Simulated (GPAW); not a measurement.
Computed results, one entry a study.

## A GW chain in GPAW: TlBr (Pm-3m)

It takes space group Pm-3m (No. 221, cubic). Conventional cell: a = 3.980 Å, b = 3.980 Å, c = 3.980 Å, α = 90.00°, β = 90.00°, γ = 90.00°. Tl has 8 Br at 3.45 Å nearest. Nearest to Br lie 8 Tl at 3.45 Å. Farther neighbours and most contacts between anions are not listed.

| Property | Result |
| --- | --- |
| method | DFT, PBE, plane waves, PAW (and 1 further level or step) |
| program | GPAW 26.7.0 |
| settings of one run | cutoff 450 eV, GPAW PAW setups 1.2.1 data release, 4×4×4 k-mesh, nbands 947 |
| cost | 4 runs, 53 s in all on 4 MPI ranks of Arm Neoverse V2, shared host (the runs of this entry) |
| notes | The cell and positions come from the Crystallography Open Database and are kept as given unless a step says otherwise. Limits: no spin-orbit coupling. Bands and cutoff are finite, so the gap is not at the basis limit. The miss can reach some tenths of an eV and take either sign; the mesh is an error of its own. The 4×4×4 mesh is coarse for this cell, which bears on the long-range parts of exchange and screening. |
| PBE gap | 1.81 eV, direct |
| G0W0 gap on the mesh | 2.71 eV |
| GW settings | 4×4×4 mesh, 154 bands, screening to 105 eV, Godby-Needs plasmon pole |
| known limits | not at the basis limit; no spin-orbit coupling; coarse k mesh |

G0W0 moves the gap on the mesh from 1.81 eV to 2.71 eV (+0.89 eV), with Z of 0.80 and 0.83 at the edges. Only 2 of the mesh's irreducible points were corrected, so a valley elsewhere could overtake.

[Runs of the session that timed out or met a known fault of the program may be left out.]

[Hosts, paths, dates, database ids (printed as entryN), source tags and the programs' standing remarks are cut or masked in the printed files.]
